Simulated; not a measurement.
# EuF2: which magnetic order is lowest

Does EuF2 prefer parallel or opposed moments?

Method: PBEsol with U = 6 eV on Eu f; plane-wave spin-polarised DFT, collinear, default PAW files, self-consistent single point.

The database entry behind the starting cell differs from later determinations by our own check (about 0.8 % short), so it need not match the best structure at ambient conditions.

### 1. The structure

It takes space group Fm-3m (No. 225, cubic). The conventional cell has a = 5.796 Å, b = 5.796 Å, c = 5.796 Å, α = 90.00°, β = 90.00°, γ = 90.00°. Nearest to Eu lie 8 F at 2.51 Å. Nearest to F lie 4 Eu at 2.51 Å. Farther neighbours and most contacts between anions are not listed.

### 2. Order 1, typed as ferro +

The density is converged from the given moments; the state reached depends on that start.

All moments start parallel, the simplest order.

The input, input.yaml:

```yaml
crystal:
  lattice:
    - [0.0, 2.898, 2.898]
    - [2.898, 0.0, 2.898]
    - [2.898, 2.898, 0.0]
  atoms:
    - { symbol: Eu, position: [0.0, 0.0, 0.0], spin: 7.0 }
    - { symbol: F, position: [0.25, 0.25, 0.25] }
    - { symbol: F, position: [0.75, 0.75, 0.75] }
magnetization:
  spin_polarized: true
kpoints:
  mp_grid: { grid: [8, 8, 8] }
hamiltonian:
  xc: pbesol
  hubbard: { sites: [{ species: Eu, l: f, u_eff: 6.0 }] }
scf:
  occupations: { method: fermi_dirac, width: 0.05 }
  lower_state_search: "off"
checkpoint:
  write: ground.run
  compress: false
  write_wavefunctions: false
  write_every: 100000
```

On the command line:

```bash
dft run input.yaml --threads 2 --pin off --max-ram 5120MiB --backend cpu --events-out ev --progress --plain --runs-dir out
```

Numbers of over 12 decimals in the logs are rounded to 6 here.

What it wrote:

```text
Eu: projections on atomic orbitals take those of the free atom [Kr 4d10] 4f7 5s2 5p6 5d0 6s2, of charge +0.00 (hamiltonian.pseudopotentials.projection_atoms); the dataset's partial waves leave at most 1.0e-3 of an orbital's norm unspanned inside its sphere
F: projections on atomic orbitals take those of the free atom [He] 2s2 2p5, of charge +0.00 (hamiltonian.pseudopotentials.projection_atoms); the dataset's partial waves leave at most 1.6e-8 of an orbital's norm unspanned inside its sphere
Engine: dft, aarch64-unknown-linux-gnu
Pseudopotentials: kind: paw
Pseudopotential: Eu, paw, valence charge 17, recommended cutoff 420 eV (normal), Eu.paw
Pseudopotential: F, paw, valence charge 7, recommended cutoff 420 eV (normal), F.paw
Functional definition: PBEsol
  exchange = pbesol_x
  correlation = pbesol_c
Crystal: 3 atoms, lattice volume = 48.677 Å³
Basis set: ecut = 420 eV, 941 PW (Γ)
Bands: 23, of which v1, the nominal top of the filled ones, is band 16 counted from 1 (15 counted from 0)
Symmetry: 48 space group operations
Space group: Fm-3m (ITA 225), of the structure as read, at distance tolerance 3.7e-5 Å
Magnetic group: BNS 225.116 (UNI 1618), of the structure as read, at distance tolerance 3.7e-5 Å
k-points: 29 of 512
Non-local potential: Eu, projectors of the file, l = 0: 3, l = 1: 2, l = 2: 2, l = 3: 3
Non-local potential: F, projectors of the file, l = 0: 2, l = 1: 2, l = 2: 1
PAW form: soft (Blöchl's): semilocal exchange-correlation on the pseudo side does not see the compensation charge
PAW frozen core: Eu, regenerated for the run's functional, and the local potential with it (the file was generated under x = pbe(κ = 0.804, μ = 0.219515), c = pbe(β = 0.066725))
PAW frozen core: F, regenerated for the run's functional, and the local potential with it (the file was generated under x = pbe(κ = 0.804, μ = 0.219515), c = pbe(β = 0.066725))
PAW one-centre angular grid: Eu, 590 points (default); XC on 64 Gauss nodes
PAW one-centre angular grid: F, 110 points (default); XC on 64 Gauss nodes
Initial density: superposition of atomic densities (chi_scale 0.1, normalization cell)
Starting moments: Σ|m| = 7 μB on 1 of 3 sites
Initial wavefunctions: pseudopotential atomic-orbital guess
Functional: x = pbesol(κ = 0.804, μ = 0.123457), c = pbesol(β = 0.046)
SCF iter   1: F=—  HF=-10269.857731 eV  |F-HF|=—  |Δ(HF+E_count)|=         —  Δρ=3.00e-1 (↑3.00e-1 ↓2.26e-1)  dr2=5.36e0  dr2_m=3.01e1  M=7.000 μB ∫|m|=7.181 μB  β_m=1.00  ethr=3.10e-3  ⟨swp⟩=5.6  Hψ=5108  notcnv=0
preconditioner: auto → none  [insulator: Δε(μ)=4.296 eV  Ē_g=16.194 eV  σ=0.050 eV  W_gap=1.00  n_scr=14 (ndim 8)  ℏωp=28.7 eV  f_vac=0.000  D(μ)=0.00/eV (n_scr^D=0)  ε∞_Penn≈4.1]
SCF iter   2: F=—  HF=-10262.308763 eV  |F-HF|=—  |Δ(HF+E_count)|=    7.55e0  Δρ=4.54e-2 (↑4.54e-2 ↓2.44e-2)  dr2=5.53e-1  dr2_m=4.46e-1  M=7.000 μB ∫|m|=7.107 μB  β_m=1.00  ethr=3.10e-3  ⟨swp⟩=3.3  Hψ=3826  notcnv=0  defer=55
SCF iter   3: F=—  HF=-10264.745812 eV  |F-HF|=—  |Δ(HF+E_count)|=    2.44e0  Δρ=1.40e-2 (↑1.40e-2 ↓9.18e-3)  dr2=1.19e-1  dr2_m=1.28e-2  M=7.000 μB ∫|m|=7.087 μB  β_m=1.00  ethr=1.78e-3  ⟨swp⟩=3.9  Hψ=3594  notcnv=0  defer=79
SCF iter   4: F=—  HF=-10268.010825 eV  |F-HF|=—  |Δ(HF+E_count)|=    3.27e0  Δρ=5.39e-3 (↑5.39e-3 ↓4.59e-3)  dr2=1.46e-3  dr2_m=1.07e-2  M=7.000 μB ∫|m|=7.078 μB  β_m=0.30  ethr=3.82e-4  ⟨swp⟩=3.7  Hψ=3190  notcnv=0  defer=85
SCF iter   5: F=—  HF=-10269.587435 eV  |F-HF|=—  |Δ(HF+E_count)|=    1.58e0  Δρ=6.26e-3 (↑3.40e-3 ↓6.26e-3)  dr2=3.55e-3  dr2_m=9.79e-3  M=7.000 μB ∫|m|=7.074 μB  β_m=0.30  ethr=4.72e-6  ⟨swp⟩=2.9  Hψ=3156  notcnv=0  defer=85
SCF iter   6: F=—  HF=-10270.258455 eV  |F-HF|=—  |Δ(HF+E_count)|=   6.71e-1  Δρ=6.05e-3 (↑2.99e-3 ↓6.05e-3)  dr2=4.50e-3  dr2_m=8.32e-3  M=7.000 μB ∫|m|=7.071 μB  β_m=0.30  ethr=4.72e-6  ⟨swp⟩=2.6  Hψ=3034  notcnv=0  defer=85
SCF iter   7: F=—  HF=-10270.600803 eV  |F-HF|=—  |Δ(HF+E_count)|=   3.42e-1  Δρ=6.28e-3 (↑6.28e-3 ↓3.51e-3)  dr2=3.76e-3  dr2_m=1.05e-2  M=7.000 μB ∫|m|=7.068 μB  β_m=0.30  ethr=4.72e-6  ⟨swp⟩=3.4  Hψ=3074  notcnv=0  defer=87
SCF iter   8: F=—  HF=-10270.752814 eV  |F-HF|=—  |Δ(HF+E_count)|=   1.52e-1  Δρ=4.26e-3 (↑4.26e-3 ↓3.03e-3)  dr2=6.39e-4  dr2_m=5.88e-3  M=7.000 μB ∫|m|=7.068 μB  β_m=0.30  ethr=4.72e-6  ⟨swp⟩=2.3  Hψ=2594  notcnv=0  defer=87
SCF iter   9: F=—  HF=-10270.828927 eV  |F-HF|=—  |Δ(HF+E_count)|=   7.61e-2  Δρ=2.77e-3 (↑2.39e-3 ↓2.77e-3)  dr2=7.75e-5  dr2_m=2.96e-3  M=7.000 μB ∫|m|=7.067 μB  β_m=0.30  ethr=2.06e-6  ⟨swp⟩=2.3  Hψ=2412  notcnv=0  defer=87
SCF iter  10: F=—  HF=-10270.865954 eV  |F-HF|=—  |Δ(HF+E_count)|=   3.70e-2  Δρ=2.23e-3 (↑2.02e-3 ↓2.23e-3)  dr2=2.28e-5  dr2_m=2.02e-3  M=7.000 μB ∫|m|=7.067 μB  β_m=0.30  ethr=2.50e-7  ⟨swp⟩=3.0  Hψ=2740  notcnv=0  defer=87
Mixer restart at iter 10: flushing history
spin-set hold released at iteration 10 (site moments contracting): the magnetisation degrees of freedom join the quasi-Newton model from the next iteration; the mixer history was flushed
SCF iter  11: F=—  HF=-10270.884389 eV  |F-HF|=—  |Δ(HF+E_count)|=   1.84e-2  Δρ=1.77e-3 (↑1.68e-3 ↓1.77e-3)  dr2=3.99e-6  dr2_m=1.33e-3  M=7.000 μB ∫|m|=7.067 μB  β_m=0.64  ethr=7.34e-8  ⟨swp⟩=3.0  Hψ=2654  notcnv=0  defer=87
SCF iter  12: F=—  HF=-10270.903324 eV  |F-HF|=—  |Δ(HF+E_count)|=   1.89e-2  Δρ=3.63e-4 (↑3.04e-4 ↓3.63e-4)  dr2=6.14e-6  dr2_m=4.83e-5  M=7.000 μB ∫|m|=7.066 μB  β_m=0.81  ethr=1.29e-8  ⟨swp⟩=3.5  Hψ=3369  notcnv=0  defer=87
SCF iter  13: F=—  HF=-10270.903379 eV  |F-HF|=—  |Δ(HF+E_count)|=   5.49e-5  Δρ=2.80e-4 (↑2.80e-4 ↓1.40e-4)  dr2=4.76e-5  dr2_m=7.58e-6  M=7.000 μB ∫|m|=7.066 μB  β_m=0.67  ethr=1.29e-8  ⟨swp⟩=3.1  Hψ=2883  notcnv=0  defer=87
SCF iter  14: F=—  HF=-10270.903362 eV  |F-HF|=—  |Δ(HF+E_count)|=   1.63e-5  Δρ=7.53e-5 (↑6.05e-5 ↓7.53e-5)  dr2=5.56e-6  dr2_m=3.11e-7  M=7.000 μB ∫|m|=7.066 μB  β_m=0.58  ethr=1.29e-8  ⟨swp⟩=3.1  Hψ=2697  notcnv=0  defer=87
SCF iter  15: F=—  HF=-10270.903361 eV  |F-HF|=—  |Δ(HF+E_count)|=   1.26e-6  Δρ=1.29e-5 (↑7.91e-6 ↓1.29e-5)  dr2=1.44e-7  dr2_m=1.27e-8  M=7.000 μB ∫|m|=7.066 μB  β_m=0.48  ethr=1.29e-8  ⟨swp⟩=2.0  Hψ=1931  notcnv=0  defer=87
iter 16 met the thresholds in force, and the SCF goes on: an eigenvalue changes by 0.21 meV, over its tolerance of 0.06 meV (output.eigenvalues, Limitations)
SCF iter  16: F=-10270.903361 eV  HF=-10270.903361 eV  |F-HF|=1.16e-9  |Δ(HF+E_count)|=   3.69e-8  Δρ=2.96e-6 (↑1.66e-6 ↓2.96e-6)  dr2=1.45e-9  dr2_m=1.98e-9  M=7.000 μB ∫|m|=7.066 μB  β_m=0.66  ethr=3.23e-10  ⟨swp⟩=7.3  Hψ=5301  notcnv=0
SCF iter  17: F=-10270.903361 eV  HF=-10270.903361 eV  |F-HF|=5.28e-11  |Δ(HF+E_count)|=   2.77e-9  Δρ=5.27e-7 (↑4.35e-7 ↓5.27e-7)  dr2=2.95e-11  dr2_m=9.02e-11  M=7.000 μB ∫|m|=7.066 μB  ethr=4.68e-12  ⟨swp⟩=1.3  Hψ=3690  notcnv=0
SCF 1 converged in 17 iterations: F = -10270.903361 eV  dr2 = 2.95e-11
  greatest PAW one-centre occupation: 1.000 electrons in one spin orbital (limit 2), on the Eu atom at site 0 (counted from 0), in its partial waves of l = 0
SCF converged after 17 iterations
an eigenvalue changed by more than its tolerance at an iteration that met the thresholds in force, so the SCF went on 1 time: the last check found none over its tolerance
Magnetization: 7.0000 μB (19.0000 up, 12.0000 down)
Absolute magnetization: 7.0661 μB (∫|ρ↑−ρ↓|, with the PAW one-centre terms)
Spin contamination: 0.0053 ħ² per cell (⟨S²⟩ above its minimum at these occupations)
Per-site moments (μB) at R_I (Å): [(6.762308, 1.035268), (-0.00608908, 1.035268), (-0.00608908, 1.035268)]
Free energy (F): -10270.903361 eV
Harris-Foulkes:  -10270.903361 eV  (|F-HF|=5.28e-11)
Internal energy: -10270.903361 eV  (E = F + TS)
E sigma→0 (E₀):  -10270.903361 eV
Fermi energy:    10.244838 eV
--- Per-component energies (eV) ---
  E_band       = -52.421902
  E_kinetic    = 762.608026
  E_local      = -3029.317130  (includes V_loc(G=0)·N_el)
  E_nonlocal   = 635.192206
  E_hartree    = 1184.382212
  E_xc         = -332.701538
  E_vxc        = -404.603050  (∫ρ·V_xc dr)
  E_hubbard    = 0.087792  (on-site DFT+U / exact-exchange correction)
  E_vhub       = -20.860302  (the Hubbard potential's part of the band-sum identity)
  E_paw        = -6680.897519  (= ΣΔE_a)
  E_vpaw       = -364.210045  (= ΣTr[D̂ρ^β])
  E_aug_tail   = 0.004112  (compensation charges beyond the density's cutoff)
  E_ewald      = -2810.933238
  E_core_change = 0.671716  (= ΣΔE_core)
  E_smearing   = -0.000000  (= −TS)
  E_closure    = 0.000000  (closes the sum)
  Σ components = -10270.903361   (vs F -10270.903361, Δ=0.00e0)
Occupation matrices written to <dir>
```

Wall time 3.7 s (2 threads of Arm Neoverse V2, shared host); peak memory 0.34 GiB.

Site moment by atom:

```
atom  site moment (μB)
 Eu1              6.76
  F2             -0.01
  F3             -0.01
```

The run ends ferromagnetic, with moments up to 6.76 μB.

### 3. Order 2, typed as antiferro q=(0,0,1/2) +−

Wavevectors q are in fractions of the reciprocal vectors of the first cell as typed.

Opposed moments come next; the k mesh has the same density, so that energies compare.

The cell is doubled to 6 atoms to hold this order.

input.yaml, the sections that differ from step 2:

```yaml
crystal:
  lattice:
    - [0.0, 2.898, 2.898]
    - [2.898, 0.0, 2.898]
    - [5.796, 5.796, 0.0]
  atoms:
    - { symbol: Eu, position: [0.0, 0.0, 0.0], spin: 7.0 }
    - { symbol: Eu, position: [0.0, 0.0, 0.5], spin: -7.0 }
    - { symbol: F, position: [0.25, 0.25, 0.125] }
    - { symbol: F, position: [0.25, 0.25, 0.625] }
    - { symbol: F, position: [0.75, 0.75, 0.375] }
    - { symbol: F, position: [0.75, 0.75, 0.875] }
kpoints:
  mp_grid: { grid: [8, 8, 4] }
output:
  write_density: true
  write_potential: true
  elf: true
  volumetric_format: npy
# magnetization, hamiltonian, scf, checkpoint: as in step 2
```

What it wrote:

```text
[...]
Crystal: 6 atoms, lattice volume = 97.354 Å³
Basis set: ecut = 420 eV, 1901 PW (Γ)
Bands: 46, of which v1, the nominal top of the filled ones, is band 31 counted from 1 (30 counted from 0)
Symmetry: 12 space group operations
[...]
k-points: 35 of 256
[...]
Starting moments: Σ|m| = 14 μB on 2 of 6 sites
Starting magnetic order: antiferromagnet; a translation exchanges its spin sublattices: spin-degenerate at every k-point
[...]
SCF iter   1: F=—  HF=-20539.884042 eV  |F-HF|=—  |Δ(HF+E_count)|=         —  Δρ=2.66e-1 (↑2.66e-1 ↓2.66e-1)  dr2=1.07e1  dr2_m=6.02e1  M=0.000 μB ∫|m|=14.250 μB  β_m=1.00  ethr=3.10e-3  ⟨swp⟩=5.0  Hψ=5395  notcnv=0  defer=28
[...]
spin=Collinear: Resta preconditioning applied to the charge; magnetization (m = ρ↑ − ρ↓) channel mixes plain (no charge-response kernel on spin).
SCF iter   2: F=—  HF=-20525.395278 eV  |F-HF|=—  |Δ(HF+E_count)|=    1.45e1  Δρ=4.44e-2 (↑4.44e-2 ↓4.44e-2)  dr2=2.85e0  dr2_m=1.15e0  M=0.000 μB ∫|m|=14.145 μB  β_m=1.00  ethr=3.10e-3  ⟨swp⟩=3.0  Hψ=4487  notcnv=0  defer=294
[...]
SCF iter  14: F=-20541.807531 eV  HF=-20541.807531 eV  |F-HF|=6.55e-11  |Δ(HF+E_count)|=   1.23e-9  Δρ=6.96e-7 (↑6.96e-7 ↓6.96e-7)  dr2=4.08e-10  dr2_m=2.89e-10  M=0.000 μB ∫|m|=14.086 μB  ethr=8.25e-12  ⟨swp⟩=1.1  Hψ=4153  notcnv=0
SCF 1 converged in 14 iterations: F = -20541.807531 eV  dr2 = 4.08e-10
[...]
SCF converged after 14 iterations
[...]
Magnetization: 0.0000 μB (31.0000 up, 31.0000 down)
Absolute magnetization: 14.0867 μB (∫|ρ↑−ρ↓|, with the PAW one-centre terms)
[...]
Per-site moments (μB) at R_I (Å): [(6.762223, 1.035268), (-6.762223, 1.035268), (-0.00308783, 1.035268), (0.00308783, 1.035268), (0.00308783, 1.035268), (-0.00308783, 1.035268)]
Free energy (F): -20541.807531 eV
[...]
Internal energy: -20541.807531 eV  (E = F + TS)
E sigma→0 (E₀):  -20541.807531 eV
Fermi energy:    10.322619 eV
[...]
--- Band table (eV; the first three rows and the last of 70) ---
  k-point 0 ↑: bands = [... 27 lower, 8.7117, 8.8089, 8.8089, 8.8411, 11.4619, 14.1914, 14.1914, 14.7017, ... 11 higher]
  k-point 1 ↑: bands = [... 27 lower, 8.7117, 8.8086, 8.8086, 8.8361, 11.8710, 13.8993, 14.1880, 14.1880, ... 11 higher]
  k-point 2 ↑: bands = [... 27 lower, 8.7118, 8.8082, 8.8082, 8.8311, 12.7296, 12.9644, 14.1846, 14.1846, ... 11 higher]
  k-point 34 ↓: bands = [... 27 lower, 8.7014, 8.7030, 8.7181, 8.9277, 13.0627, 13.2299, 14.9951, 15.0995, ... 11 higher]
Occupation matrices written to <dir>
```

It took 8.4 s on 2 threads; peak memory 0.57 GiB.

Site moment by atom:

```
atom  site moment (μB)
 Eu1              6.76
 Eu2             -6.76
  F3              0.00
  F4              0.00
  F5              0.00
  F6              0.00
```

The run ends antiferromagnetic, with moments up to 6.76 μB, 0.135 meV an atom below the first run in free energy.

### 4. Run 3 (antiferro q=(0,1/2,1/2) +−)

The density is converged from the given moments; the state reached depends on that start.

The cell is doubled to 6 atoms to hold this order.

This run holds the same structure in another cell (b 4.098 → 8.197 Å, c 8.197 → 7.099 Å, α 60.0 → 30.0°, β 60.0 → 54.7°).

input.yaml, the sections that differ from step 3:

```yaml
crystal:
  lattice:
    - [0.0, 2.898, 2.898]
    - [5.796, 0.0, 5.796]
    - [5.796, 2.898, 2.898]
  atoms:
    - { symbol: Eu, position: [0.0, 0.0, 0.0], spin: 7.0 }
    - { symbol: Eu, position: [0.0, 0.5, 0.0], spin: -7.0 }
    - { symbol: F, position: [0.25, 0.0, 0.25] }
    - { symbol: F, position: [0.25, 0.5, 0.25] }
    - { symbol: F, position: [0.75, 0.0, 0.75] }
    - { symbol: F, position: [0.75, 0.5, 0.75] }
kpoints:
  mp_grid: { grid: [8, 4, 8] }
# magnetization, hamiltonian, scf, checkpoint: as in step 3
# output: removed
```

What it wrote:

```text
[...]
Per-site moments (μB) at R_I (Å): [(6.762220, 1.035268), (-6.762220, 1.035268), (2.5859534714847525e-16, 1.035268), (-3.5642657391282817e-16, 1.035268), (1.6313851917139864e-16, 1.035268), (-2.7746897498386497e-16, 1.035268)]
Free energy (F): -20541.807582 eV
[...]
Internal energy: -20541.807582 eV  (E = F + TS)
E sigma→0 (E₀):  -20541.807582 eV
Fermi energy:    10.323084 eV
[...]
Occupation matrices written to <dir>
[key lines of the parts left out:]
SCF converged after 14 iterations
Magnetization: 0.0000 μB (31.0000 up, 31.0000 down)
```

It took 8.8 s on 2 threads; peak memory 0.57 GiB.

Site moment by atom:

```
atom  site moment (μB)
 Eu1              6.76
 Eu2             -6.76
  F3              0.00
  F4              0.00
  F5              0.00
  F6              0.00
```

The run ends antiferromagnetic, with moments up to 6.76 μB, 0.143 meV an atom below the first run in free energy.

### 5. The states side by side

Lowest of the starts tried; no proof of the ground state. Ranking, by row:

```
               typed order        final state  order kept  energy over the lowest (meV an atom)  energy (meV a magnetic atom)  largest moment (μB)  net moment (μB a cell)  atoms
antiferro q=(0,1/2,1/2) +-  antiferromagnetic         yes                                     0                             0                6.762                       0      6
  antiferro q=(0,0,1/2) +-  antiferromagnetic         yes                                 0.009                         0.026                6.762                       0      6
                   ferro +      ferromagnetic         yes                                 0.143                          0.43                6.762                       7      3
```

### 6. Do the couplings give these energies?

Couplings from a run on the lowest state (constrained moments), the nearest shells, then any above a tenth of the largest J:

```
 pair  distance (Å)  mean J (meV)  range within the shell (meV)
Eu–Eu          4.10       -0.0263                         0.049
Eu–Eu          5.80      -0.00410                             0
Eu–Eu          7.10        2.9e-4                             0
Eu–Eu          8.20        1.8e-4                             0
Eu–Eu          9.16        6.7e-6                             0
Eu–Eu         10.04        3.0e-5                             0
```

With E = −Σ J e·e over ordered pairs, summed pair by pair out to 10.84 Å, the orders cost (meV a magnetic atom):

```
               typed order  self-consistent  from the couplings
antiferro q=(0,1/2,1/2) +-              0.0                 0.0
  antiferro q=(0,0,1/2) +-              0.0                 0.3
                   ferro +              0.4                 0.7
```

### 7. Outcome

| Item | Value |
| --- | --- |
| lowest state found | antiferromagnetic (typed antiferro q=(0,1/2,1/2) +−) |
| largest site moment in that state | 6.76 μB |
| net moment a cell in that state | 0 μB |
| next state | antiferromagnetic, 0.0256 meV a magnetic atom higher |

What this shows: Of the runs that finished, the antiferromagnetic state from the start «antiferro q=(0,1/2,1/2) +−» lies lowest, with moments up to 6.76 μB, 0.026 meV a magnetic atom below the next, another antiferromagnetic state. The two lowest states lie so close that the mesh, the functional or spin–orbit coupling could swap them. The moments on Eu change by no more than 1 % between the orders, so they keep their size. The couplings rank the orders as the self-consistent runs do; the largest miss is 0.287 meV, on an order at 0.0256 meV.

What this leaves open: Only 3 distinct collinear end states were compared; further patterns, canted and longer-period orders are not in the ranking. The cell is a database entry; whether it is the phase that this substance takes at low temperature was not checked, so the results belong to this structure alone. The program's own search for lower states was off in the run that this rests on. The 4f shell is half filled, so it carries no orbital moment to first order.

[Logs and program files are shortened in this print: banners, set-up blocks, solver, clock and traceback lines can be left out without a mark of their own.]

[Logs are printed without paths, hosts, clocks, repeated set-up lines and the standing remarks that a program may print on its own settings, such as how far it seeks lower states.]

[Hosts, paths, dates, database ids (printed as entryN), source tags and the programs' standing remarks are cut or masked in the printed files.]

[Where a cell is said to come from a database of computed structures, the database is the Materials Project.]
